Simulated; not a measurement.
# Work function of Fe(100): what the settings cost and change

How thick a slab and how much vacuum does the work function of Fe(100) need?

Main program and level: unnamed code; plane-wave DFT, PBE, built-in PAW.

The experiments to compare with:

“Anisotropic work function of elemental crystals” (2019, arxiv:1902.07811) quotes from earlier work for Fe (clean (100) face, a compiled value): work function (clean (100) face, a compiled value) 4.75 eV.

## 1. Set-up

The cell holds 1 atom: 1 Fe. Cell: a = 2.870 Å, b = 2.870 Å, c = 18.000 Å, α = 90.0°, β = 90.0°, γ = 90.0°. Vacuum lies along c.

## 2. Run, setting 1 layer

A work function rests on the faint tail of the density, so the SCF threshold is tight. The slab grows from one layer, at fixed mesh and 18 Å of vacuum; then the vacuum is varied on one slab.

Contents of input.yaml:

```yaml
crystal:
  lattice:
    - [2.87, 0.0, 0.0]
    - [0.0, 2.87, 0.0]
    - [0.0, 0.0, 18.0]
  atoms:
    - { symbol: Fe, position: [0.5, 0.5, 0.5], spin: 2.5 }
magnetization:
  spin_polarized: true
kpoints:
  mp_grid: { grid: [14, 14, 1] }
hamiltonian:
  xc: pbe
scf:
  occupations: { method: fermi_dirac, width: 0.1 }
  convergence: { dr2_threshold: 1.0e-09 }
efield:
  axis: 3
  dipole_correction: true
  ramp_position: 0.97
  ramp_width: 0.06
output:
  write_potential: true
  write_density: true
  volumetric_format: npy
  elf: true
```

Run with:

```bash
$ dft run input.yaml --threads 4 --pin off --max-ram 6144MiB --backend cpu --events-out ev --progress --plain --runs-dir out
```

Numbers of over 12 decimals in the logs are rounded to 6 here.

Log:

```text
Engine: dft, aarch64-unknown-linux-gnu
Pseudopotentials: kind: paw
Pseudopotential: Fe, paw, valence charge 16, recommended cutoff 420 eV (normal), Fe.paw
Functional definition: PBE
  parameter kappa = 0.804
  parameter beta = 0.066725
  exchange = pbe_x(kappa = kappa, mu = beta*pi^2/3)
  correlation = pbe_c(beta = beta)
Crystal: 1 atoms, lattice volume = 148.264 Å³
Basis set: ecut = 420 eV, 2889 PW (Γ)
Bands: 14, of which v1, the nominal top of the filled ones, is band 8 counted from 1 (7 counted from 0)
Symmetry: 8 space group operations
k-points: 36 of 196
Non-local potential: Fe, projectors of the file, l = 0: 3, l = 1: 2, l = 2: 3, l = 3: 1
PAW form: soft (Blöchl's): semilocal exchange-correlation on the pseudo side does not see the compensation charge
PAW one-centre angular grid: Fe, 590 points (default); XC on 64 Gauss nodes
Initial density: superposition of atomic densities (neutral atoms: chi_scale 0, normalization atom)
Starting moments: Σ|m| = 2.5 μB on 1 of 1 site
Initial wavefunctions: pseudopotential atomic-orbital guess
Functional: x = pbe(κ = 0.804, μ = 0.219515), c = pbe(β = 0.066725)
SCF iter   1: F=—  HF=-4477.477796 eV  |F-HF|=—  |Δ(HF+E_count)|=         —  Δρ=4.02e-2 (↑4.02e-2 ↓2.90e-2)  dr2=5.98e-1  dr2_m=1.56e0  M=3.393 μB ∫|m|=3.413 μB  β_m=0.84  ethr=3.10e-3  p=0.000 e·Å  D=1.77e-15 V/Å  ΔV_dip=-0.00 eV  dr2_dipole=1.38e-12  V_vac-E_F(+/−)=5.44/5.44 eV  ⟨swp⟩=6.2  Hψ=5649  notcnv=0
Mixer restart at iter 1: flushing history
efield: sawtooth ramp at fractional position 0.9700 (set: `efield.ramp_position`, or a place that a band, a saddle search or an elastic batch's reference lends), width 0.0600; the density the first Hamiltonian is built on has a dipole p = 0.000 e·Å; the dipole correction subtracts the counter field D = 1.77e-15 V/Å, which shifts the + side's vacuum level by -0.00 eV against the − side's; the planar-averaged density in the ramp window peaks in size at 1.3e-5 e/Å³
preconditioner: auto → LDOS  [metal: Δε(μ)=0.019 eV  Ē_g=6.478 eV  σ=0.100 eV  W_gap=0.05  n_scr=10 (ndim 8)  ℏωp=8.6 eV  f_vac=0.740  D(μ)=3.45/eV (n_scr^D=10)]
spin=Collinear: LDOS preconditioning applied to the charge; magnetization (m = ρ↑ − ρ↓) channel mixes plain (no charge-response kernel on spin).
SCF iter   2: F=—  HF=-4477.551166 eV  |F-HF|=—  |Δ(HF+E_count)|=   7.34e-2  Δρ=8.68e-3 (↑8.05e-3 ↓8.68e-3)  dr2=2.45e-1  dr2_m=5.69e-2  M=3.403 μB ∫|m|=3.444 μB  β_m=0.37  ethr=3.10e-3  p=0.000 e·Å  D=1.23e-6 V/Å  ΔV_dip=-0.00 eV  dr2_dipole=1.05e-11  V_vac-E_F(+/−)=5.05/5.05 eV  ⟨swp⟩=2.7  Hψ=2294  notcnv=0  defer=7
density mixer auto → msr1: a metal under ldos (density of states about μ 2.76 of a free-electron gas's, 10 screened modes)
SCF iter   3: F=—  HF=-4477.624577 eV  |F-HF|=—  |Δ(HF+E_count)|=   7.34e-2  Δρ=5.56e-3 (↑5.56e-3 ↓5.31e-3)  dr2=8.43e-2  dr2_m=2.67e-2  M=3.381 μB ∫|m|=3.437 μB  β_m=0.68  ethr=1.53e-3  p=0.000 e·Å  D=6.47e-6 V/Å  ΔV_dip=-0.00 eV  dr2_dipole=3.34e-10  V_vac-E_F(+/−)=4.65/4.65 eV  ⟨swp⟩=2.7  Hψ=1685  notcnv=0  defer=7
SCF iter   4: F=—  HF=-4477.773930 eV  |F-HF|=—  |Δ(HF+E_count)|=   1.49e-1  Δρ=1.95e-3 (↑1.95e-3 ↓1.42e-3)  dr2=8.54e-3  dr2_m=1.23e-3  M=3.313 μB ∫|m|=3.384 μB  β_m=0.73  ethr=5.27e-4  p=0.000 e·Å  D=5.48e-6 V/Å  ΔV_dip=-0.00 eV  dr2_dipole=4.57e-11  V_vac-E_F(+/−)=4.15/4.15 eV  ⟨swp⟩=3.0  Hψ=2432  notcnv=0  defer=7
SCF iter   5: F=—  HF=-4477.775671 eV  |F-HF|=—  |Δ(HF+E_count)|=   1.74e-3  Δρ=1.05e-3 (↑5.06e-4 ↓1.05e-3)  dr2=1.99e-3  dr2_m=3.39e-4  M=3.291 μB ∫|m|=3.366 μB  β_m=0.87  ethr=5.34e-5  p=0.000 e·Å  D=2.31e-6 V/Å  ΔV_dip=-0.00 eV  dr2_dipole=6.19e-12  V_vac-E_F(+/−)=4.09/4.09 eV  ⟨swp⟩=2.3  Hψ=1904  notcnv=0  defer=7
SCF iter   6: F=—  HF=-4477.777752 eV  |F-HF|=—  |Δ(HF+E_count)|=   2.08e-3  Δρ=3.16e-4 (↑2.15e-4 ↓3.16e-4)  dr2=8.17e-5  dr2_m=6.13e-5  M=3.280 μB ∫|m|=3.361 μB  β_m=0.81  ethr=1.25e-5  p=0.000 e·Å  D=5.82e-7 V/Å  ΔV_dip=-0.00 eV  dr2_dipole=2.89e-11  V_vac-E_F(+/−)=4.00/4.00 eV  ⟨swp⟩=2.2  Hψ=1684  notcnv=0  defer=7
SCF iter   7: F=—  HF=-4477.777820 eV  |F-HF|=—  |Δ(HF+E_count)|=   6.82e-5  Δρ=1.27e-4 (↑1.18e-4 ↓1.27e-4)  dr2=2.01e-5  dr2_m=1.25e-5  M=3.280 μB ∫|m|=3.361 μB  β_m=0.91  ethr=5.11e-7  p=-0.000 e·Å  D=-5.77e-7 V/Å  ΔV_dip=0.00 eV  dr2_dipole=5.45e-12  V_vac-E_F(+/−)=3.99/3.99 eV  ⟨swp⟩=2.4  Hψ=1543  notcnv=0  defer=7
SCF iter   8: F=—  HF=-4477.777833 eV  |F-HF|=—  |Δ(HF+E_count)|=   1.25e-5  Δρ=3.40e-5 (↑5.91e-6 ↓3.40e-5)  dr2=5.55e-7  dr2_m=4.03e-7  M=3.281 μB ∫|m|=3.362 μB  β_m=0.95  ethr=1.26e-7  p=0.000 e·Å  D=5.58e-7 V/Å  ΔV_dip=-0.00 eV  dr2_dipole=1.79e-11  V_vac-E_F(+/−)=3.99/3.99 eV  ⟨swp⟩=2.2  Hψ=1377  notcnv=0  defer=7
SCF iter   9: F=—  HF=-4477.777834 eV  |F-HF|=—  |Δ(HF+E_count)|=   1.01e-6  Δρ=3.83e-6 (↑3.83e-6 ↓3.76e-6)  dr2=4.31e-8  dr2_m=7.20e-9  M=3.281 μB ∫|m|=3.362 μB  β_m=0.98  ethr=3.47e-9  p=-0.000 e·Å  D=-6.57e-7 V/Å  ΔV_dip=0.00 eV  dr2_dipole=2.19e-11  V_vac-E_F(+/−)=3.99/3.99 eV  ⟨swp⟩=2.1  Hψ=1604  notcnv=0  defer=7
SCF iter  10: F=—  HF=-4477.777834 eV  |F-HF|=—  |Δ(HF+E_count)|=   1.70e-8  Δρ=1.43e-6 (↑1.43e-6 ↓7.41e-7)  dr2=3.52e-9  dr2_m=7.90e-10  M=3.281 μB ∫|m|=3.362 μB  β_m=0.96  ethr=2.69e-10  p=0.000 e·Å  D=6.19e-7 V/Å  ΔV_dip=-0.00 eV  dr2_dipole=2.02e-11  V_vac-E_F(+/−)=3.99/3.99 eV  ⟨swp⟩=2.1  Hψ=1258  notcnv=0  defer=7
iter 11 met the thresholds in force, and the SCF goes on: an eigenvalue changes by 0.27 meV, over its tolerance of 0.05 meV (output.eigenvalues, Limitations)
SCF iter  11: F=-4477.777834 eV  HF=-4477.777834 eV  |F-HF|=1.64e-10  |Δ(HF+E_count)|=   6.20e-9  Δρ=1.74e-7 (↑1.74e-7 ↓1.52e-7)  dr2=1.75e-10  dr2_m=7.70e-12  M=3.281 μB ∫|m|=3.362 μB  β_m=0.95  ethr=6.25e-12  p=-0.000 e·Å  D=-4.94e-7 V/Å  ΔV_dip=0.00 eV  dr2_dipole=1.26e-11  V_vac-E_F(+/−)=3.99/3.99 eV  ⟨swp⟩=3.3  Hψ=4002  notcnv=0
iter 12 met the thresholds in force, and the SCF goes on: an eigenvalue changes by 0.15 meV, over its tolerance of 0.05 meV (output.eigenvalues, Limitations)
SCF iter  12: F=-4477.777834 eV  HF=-4477.777834 eV  |F-HF|=5.46e-12  |Δ(HF+E_count)|=  2.97e-10  Δρ=4.63e-8 (↑3.85e-8 ↓4.63e-8)  dr2=2.10e-11  dr2_m=5.73e-13  M=3.281 μB ∫|m|=3.362 μB  β_m=1.00  ethr=1.09e-12  p=0.000 e·Å  D=2.07e-7 V/Å  ΔV_dip=-0.00 eV  dr2_dipole=2.42e-12  V_vac-E_F(+/−)=3.99/3.99 eV  ⟨swp⟩=1.3  Hψ=2904  notcnv=0
Mixer restart at iter 12: flushing history
SCF iter  13: F=-4477.777834 eV  HF=-4477.777834 eV  |F-HF|=3.02e-10  |Δ(HF+E_count)|=  7.00e-11  Δρ=8.64e-8 (↑7.83e-8 ↓8.64e-8)  dr2=3.02e-10  dr2_m=4.33e-13  M=3.281 μB ∫|m|=3.362 μB  ethr=1.00e-12  p=-0.000 e·Å  D=-2.22e-6 V/Å  ΔV_dip=0.00 eV  dr2_dipole=5.80e-11  V_vac-E_F(+/−)=3.99/3.99 eV  ⟨swp⟩=1.1  Hψ=2691  notcnv=0
SCF 1 converged in 13 iterations: F = -4477.777834 eV  dr2 = 3.02e-10
  greatest PAW one-centre occupation: 1.004 electrons in one spin orbital (limit 2), on the Fe atom at site 0 (counted from 0), in its partial waves of l = 1
WARN: The output density's exchange-correlation potential varies sharply where the density is thin. Do not read a vacuum level from v_tot or v_xc, or from such a field of the output density. On a cell that repeats whose density bears no net charge and no dipole along the vacuum's axis use v_es (v_loc + v_h of the components); under efield.dipole_correction with no amplitude use v_es + v_field, which holds any externa [...]
SCF converged after 13 iterations
an eigenvalue changed by more than its tolerance at an iteration that met the thresholds in force, so the SCF went on 2 times, its first undamped step at iteration 12: the last check found none over its tolerance
Magnetization: 3.2813 μB (9.6406 up, 6.3594 down)
Absolute magnetization: 3.3622 μB (∫|ρ↑−ρ↓|, with the PAW one-centre terms)
Spin contamination: 0.0664 ħ² per cell (⟨S²⟩ above its minimum at these occupations)
Per-site moments (μB) at R_I (Å): [(3.238268, 1.183875)]
Free energy (F): -4477.777834 eV
Harris-Foulkes:  -4477.777834 eV  (|F-HF|=3.02e-10)
Internal energy: -4477.692134 eV  (E = F + TS)
E sigma→0 (E₀):  -4477.734984 eV
Entropy (-TS):   -0.085700 eV (-85.700 meV/atom)
Fermi energy:    -2.091137 eV
Dipole field:    D = 0.000010 V/Å  (p = 0.000008 e·Å, saw-weighted, corrected)
Work function:   Φ+ = 3.9883 eV   Φ− = 3.9885 eV
Levels:          The Fermi level and band energies are counted from a zero that moves with the ramp; work functions are not
--- Per-component energies (eV) ---
  E_band       = -543.338296
  E_kinetic    = 340.164490
  E_local      = -9892.434141  (includes V_loc(G=0)·N_el)
  E_nonlocal   = 229.940947
  E_hartree    = 4616.092466
  E_xc         = -111.650904
  E_vxc        = -143.261511  (∫ρ·V_xc dr)
  E_paw        = -1372.927875  (= ΣΔE_a)
  E_vpaw       = -309.933657  (= ΣTr[D̂ρ^β])
  E_aug_tail   = 0.000830  (compensation charges beyond the density's cutoff)
  E_efield     = 0.000000  (sawtooth field / dipole correction)
  E_vefield    = 0.000000  (∫n·V_field dr)
  E_ewald      = 1713.122053
  E_smearing   = -0.085700  (= −TS)
  E_closure    = -0.000000  (closes the sum)
  Σ components = -4477.777834   (vs F -4477.777834, Δ=0.00e0)
--- Band table (eV; the first three rows and the last of 72) ---
  k-point 0 ↑: bands = [... 4 lower, -6.6221, -5.1712, -5.1636, -4.3303, -4.3303, -4.0138, -1.5787, 1.4947, ... 2 higher]
  k-point 1 ↑: bands = [... 4 lower, -6.5271, -5.1519, -5.1332, -4.3874, -4.3272, -4.0371, -1.4510, 1.5853, ... 2 higher]
  k-point 2 ↑: bands = [... 4 lower, -6.2597, -5.0937, -5.0324, -4.5317, -4.3183, -4.1017, -1.0914, 1.8576, ... 2 higher]
  k-point 35 ↓: bands = [... 4 lower, -2.8168, -2.2034, -2.2034, -1.0498, -0.5300, 2.6285, 2.6285, 5.8107, ... 2 higher]
```

The job ended after 27 s (4 threads of Arm Neoverse N1, shared host; peak memory 0.53 GiB).

This step gave:

| Property | Result |
| --- | --- |
| energy at zero smearing | -4477.7350 eV |
| total moment | 3.281 μB |
| site moments | 3.238 μB |
| work function, upper face | 3.988 eV |

Running mean over 1.435 Å of the planar mean; the ramp of the sawtooth is left out. Table of electron's electrostatic potential energy less the Fermi level by z:

```csv
z (Å),electron's electrostatic potential energy less the Fermi level (eV)
2.88,3.99
3.31,3.99
3.74,3.99
4.18,3.99
4.61,3.99
5.04,3.99
5.47,3.98
5.90,3.97
6.19,3.94
6.62,3.84
7.06,3.56
7.49,2.70
7.92,0.0661
8.35,-4.25
8.78,-7.76
9.22,-7.76
9.65,-4.25
10.08,0.0661
10.51,2.70
10.94,3.56
11.38,3.84
11.81,3.94
12.10,3.97
12.53,3.98
12.96,3.99
13.39,3.99
13.82,3.99
14.26,3.99
14.69,3.99
15.12,3.99
```

Site moment by atom:

| atom | site moment (μB) |
| --- | --- |
| Fe1 | 3.24 |

Spin density in the ca plane at fractional y = 0.500, with atoms of Fe within 0.2 Å of it.

Ten even steps from '0' (0.0 e/Å³) to '9' (5.5 e/Å³), each cell a mean:
```
00000000000000000000000000000000000000000000
00000000000000000000000000000000000000000000
00000000000000000000023100000000000000000000
00000000000000000000169300000000000000000000
00000000000000000000046200000000000000000000
00000000000000000000001000000000000000000000
00000000000000000000000000000000000000000000
00000000000000000000000000000000000000000000
```
Columns run along c (18.0 Å), rows up along a (2.9 Å). Atoms in or near the plane, at fractional coordinates: Fe at (0.50, 0.50).

Valence density in the ca plane at fractional y = 0.500, with atoms of Fe within 0.2 Å of it. It is the smooth field of the valence electrons, not physical close to the nuclei.

Values in e/Å³, 5 rows by 16 columns, each cell a mean:
```
 0  0  0  0  0  0  0  0  0  0  0  0  0  0  0  0
 0  0  0  0  0  0  0  3  4  0  0  0  0  0  0  0
 0  0  0  0  0  0  0  6 11  0  0  0  0  0  0  0
 0  0  0  0  0  0  0  1  2  0  0  0  0  0  0  0
 0  0  0  0  0  0  0  0  0  0  0  0  0  0  0  0
```
Columns run along c (18.0 Å), rows up along a (2.9 Å). Atoms in or near the plane, at fractional coordinates: Fe at (0.50, 0.50).

ELF in the ca plane at fractional y = 0.500, with atoms of Fe within 0.2 Å of it. It is the smooth field of the valence electrons, not physical close to the nuclei.

Values, 5 rows by 16 columns, each cell a mean:
```
0.00 0.00 0.00 0.00 0.00 0.01 0.14 0.26 0.25 0.18 0.02 0.00 0.00 0.00 0.00 0.00
0.00 0.00 0.00 0.00 0.00 0.01 0.09 0.30 0.38 0.10 0.01 0.00 0.00 0.00 0.00 0.00
0.00 0.00 0.00 0.00 0.00 0.01 0.07 0.40 0.53 0.08 0.01 0.00 0.00 0.00 0.00 0.00
0.00 0.00 0.00 0.00 0.00 0.01 0.10 0.24 0.28 0.13 0.02 0.00 0.00 0.00 0.00 0.00
0.00 0.00 0.00 0.00 0.00 0.01 0.16 0.32 0.31 0.21 0.02 0.00 0.00 0.00 0.00 0.00
```
Columns run along c (18.0 Å), rows up along a (2.9 Å). Atoms in or near the plane, at fractional coordinates: Fe at (0.50, 0.50).

The work function is 3.988 eV.

## 3. Run, 2 atoms

System of this step: Fe(100). The cell holds 2 atoms: 2 Fe. Cell: a = 2.870 Å, b = 2.870 Å, c = 19.435 Å, α = 90.0°, β = 90.0°, γ = 90.0°. Vacuum lies along c.

input.yaml, the sections that differ from step 2:

```yaml
crystal:
  lattice:
    - [2.87, 0.0, 0.0]
    - [0.0, 2.87, 0.0]
    - [0.0, 0.0, 19.435]
  atoms:
    - { symbol: Fe, position: [0.5, 0.5, 0.4630820684], spin: 2.5 }
    - { symbol: Fe, position: [0.0, 0.0, 0.5369179316], spin: 2.5 }
output:
  write_potential: true
  write_density: true
  volumetric_format: npy
# magnetization, kpoints, hamiltonian, scf, efield: as in step 2
```

Log:

```text
[...]
Crystal: 2 atoms, lattice volume = 160.084 Å³
Basis set: ecut = 420 eV, 3125 PW (Γ)
Bands: 23, of which v1, the nominal top of the filled ones, is band 16 counted from 1 (15 counted from 0)
Symmetry: 8 space group operations
k-points: 36 of 196
[...]
k-point 1 ↑: bands = [... 12 lower, -3.2256, -3.0753, -2.8642, -2.6976, -2.1473, -2.0942, -2.0802, -1.6936, ... 3 higher]
  k-point 2 ↑: bands = [... 12 lower, -3.2551, -3.1180, -3.0050, -2.7002, -2.2069, -1.9845, -1.7645, -1.7323, ... 3 higher]
  k-point 35 ↓: bands = [... 12 lower, 0.0283, 0.0283, 0.7605, 0.7605, 1.2820, 1.2820, 2.7346, 2.7346, ... 3 higher]
[key lines of the parts left out:]
SCF converged after 14 iterations
Magnetization: 6.0296 μB (19.0148 up, 12.9852 down)
Free energy (F): -8958.441791 eV
Fermi energy:    -0.616310 eV
Dipole field:    D = -0.000002 V/Å  (p = -0.000002 e·Å, saw-weighted, corrected)
Work function:   Φ+ = 4.0236 eV   Φ− = 4.0235 eV
```

It took 36 s on 4 threads; peak memory 0.59 GiB; 82 s of CPU time.

The work function is 4.024 eV, +0.035 eV from the run “1 layer”, at 1.6 times its CPU time.

## 4. Slab, 3 atoms

System of this step: Fe(100). The cell holds 3 atoms: 3 Fe. Cell: a = 2.870 Å, b = 2.870 Å, c = 20.870 Å, α = 90.0°, β = 90.0°, γ = 90.0°. Vacuum lies along c.

input.yaml, the sections that differ from step 3:

```yaml
crystal:
  lattice:
    - [2.87, 0.0, 0.0]
    - [0.0, 2.87, 0.0]
    - [0.0, 0.0, 20.87]
  atoms:
    - { symbol: Fe, position: [0.0, 0.0, 0.4312410158], spin: 2.5 }
    - { symbol: Fe, position: [0.5, 0.5, 0.5], spin: 2.5 }
    - { symbol: Fe, position: [0.0, 0.0, 0.5687589842], spin: 2.5 }
# magnetization, kpoints, hamiltonian, scf, efield, output: as in step 3
```

Log:

```text
[...]
Crystal: 3 atoms, lattice volume = 171.904 Å³
Basis set: ecut = 420 eV, 3353 PW (Γ)
Bands: 34, of which v1, the nominal top of the filled ones, is band 24 counted from 1 (23 counted from 0)
Symmetry: 8 space group operations
k-points: 36 of 196
[...]
k-point 1 ↑: bands = [... 20 lower, -1.6669, -1.4029, -1.3439, -1.0359, -1.0054, -0.9568, -0.1981, -0.0845, ... 6 higher]
  k-point 2 ↑: bands = [... 20 lower, -1.7737, -1.3232, -1.2137, -1.1122, -0.9474, -0.8391, -0.3328, 0.0370, ... 6 higher]
  k-point 35 ↓: bands = [... 20 lower, 1.7793, 2.1038, 2.1345, 2.5609, 2.5841, 2.6322, 2.7940, 3.4650, ... 6 higher]
[key lines of the parts left out:]
SCF converged after 14 iterations
Magnetization: 8.5061 μB (28.2531 up, 19.7469 down)
Free energy (F): -13438.896367 eV
Fermi energy:    0.834958 eV
Dipole field:    D = 0.000006 V/Å  (p = 0.000006 e·Å, saw-weighted, corrected)
Work function:   Φ+ = 3.7912 eV   Φ− = 3.7913 eV
```

Wall time 55 s (4 threads); peak memory 0.73 GiB.

The work function is 3.791 eV, -0.232 eV from the run “2 layers”, at 1.6 times its CPU time.

## 5. Slab, 4 atoms

System of this step: Fe(100). The cell holds 4 atoms: 4 Fe. Cell: a = 2.870 Å, b = 2.870 Å, c = 22.305 Å, α = 90.0°, β = 90.0°, γ = 90.0°. Vacuum lies along c.

input.yaml, the sections that differ from step 4:

```yaml
crystal:
  lattice:
    - [2.87, 0.0, 0.0]
    - [0.0, 2.87, 0.0]
    - [0.0, 0.0, 22.305]
  atoms:
    - { symbol: Fe, position: [0.5, 0.5, 0.4034969738], spin: 2.5 }
    - { symbol: Fe, position: [0.0, 0.0, 0.4678323246], spin: 2.5 }
    - { symbol: Fe, position: [0.5, 0.5, 0.5321676754], spin: 2.5 }
    - { symbol: Fe, position: [0.0, 0.0, 0.5965030262], spin: 2.5 }
# magnetization, kpoints, hamiltonian, scf, efield, output: as in step 4
```

Log:

```text
[...]
Crystal: 4 atoms, lattice volume = 183.724 Å³
Basis set: ecut = 420 eV, 3599 PW (Γ)
Bands: 45, of which v1, the nominal top of the filled ones, is band 32 counted from 1 (31 counted from 0)
Symmetry: 8 space group operations
k-points: 36 of 196
[...]
k-point 1 ↑: bands = [... 28 lower, -0.3411, -0.2082, -0.0763, 0.0612, 0.1571, 0.1948, 0.5232, 1.0383, ... 9 higher]
  k-point 2 ↑: bands = [... 28 lower, -0.4530, -0.1618, 0.0969, 0.1467, 0.2554, 0.3108, 0.4188, 0.8522, ... 9 higher]
  k-point 35 ↓: bands = [... 28 lower, 3.1017, 3.1017, 3.6393, 3.6393, 3.6743, 3.6743, 3.8101, 3.8101, ... 9 higher]
[key lines of the parts left out:]
SCF converged after 16 iterations
Magnetization: 11.0648 μB (37.5324 up, 26.4676 down)
Free energy (F): -17919.351067 eV
Fermi energy:    1.823443 eV
Dipole field:    D = 0.000001 V/Å  (p = 0.000001 e·Å, saw-weighted, corrected)
Work function:   Φ+ = 3.9300 eV   Φ− = 3.9300 eV
```

Wall time 93 s (4 threads); peak memory 0.86 GiB.

The work function is 3.930 eV, +0.139 eV from the run “3 layers”, at 1.7 times its CPU time.

## 6. Run, 5 atoms

System of this step: Fe(100). The cell holds 5 atoms: 5 Fe. Cell: a = 2.870 Å, b = 2.870 Å, c = 23.740 Å, α = 90.0°, β = 90.0°, γ = 90.0°. Vacuum lies along c.

input.yaml, the sections that differ from step 5:

```yaml
crystal:
  lattice:
    - [2.87, 0.0, 0.0]
    - [0.0, 2.87, 0.0]
    - [0.0, 0.0, 23.74]
  atoms:
    - { symbol: Fe, position: [0.0, 0.0, 0.3791069924], spin: 2.5 }
    - { symbol: Fe, position: [0.5, 0.5, 0.4395534962], spin: 2.5 }
    - { symbol: Fe, position: [0.0, 0.0, 0.5], spin: 2.5 }
    - { symbol: Fe, position: [0.5, 0.5, 0.5604465038], spin: 2.5 }
    - { symbol: Fe, position: [0.0, 0.0, 0.6208930076], spin: 2.5 }
# magnetization, kpoints, hamiltonian, scf, efield, output: as in step 5
```

Log:

```text
[...]
Crystal: 5 atoms, lattice volume = 195.544 Å³
Basis set: ecut = 420 eV, 3827 PW (Γ)
Bands: 56, of which v1, the nominal top of the filled ones, is band 40 counted from 1 (39 counted from 0)
Symmetry: 8 space group operations
k-points: 36 of 196
[...]
k-point 1 ↑: bands = [... 36 lower, 0.8605, 0.9182, 1.0296, 1.1009, 1.3964, 1.4535, 1.6313, 1.8704, ... 12 higher]
  k-point 2 ↑: bands = [... 36 lower, 0.9303, 1.0106, 1.0279, 1.2247, 1.3819, 1.4580, 1.7839, 1.8453, ... 12 higher]
  k-point 35 ↓: bands = [... 36 lower, 4.2131, 4.5687, 4.6542, 4.6558, 4.7051, 4.7814, 4.8241, 4.8563, ... 12 higher]
[key lines of the parts left out:]
SCF converged after 16 iterations
Magnetization: 13.3515 μB (46.6758 up, 33.3242 down)
Free energy (F): -22399.882684 eV
Fermi energy:    2.844831 eV
Dipole field:    D = -0.000005 V/Å  (p = -0.000006 e·Å, saw-weighted, corrected)
Work function:   Φ+ = 3.8309 eV   Φ− = 3.8308 eV
```

The job ended after 2 min (4 threads; peak memory 1 GiB).

The work function is 3.831 eV, -0.099 eV from the run “4 layers”, at 1.4 times its CPU time.

(Part 1 of 2 ends here.)

[Logs are printed without paths, hosts, clocks, repeated set-up lines and the standing remarks that a program may print on its own settings, such as how far it seeks lower states.]

[Hosts, paths, dates, database ids (printed as entryN), source tags and the programs' standing remarks are cut or masked in the printed files.]

[Maps of the electrostatic potential energy from the program leave out the sawtooth potential of an applied field or a dipole correction, so their vacuum need not be flat; planar profiles and work functions include it.]
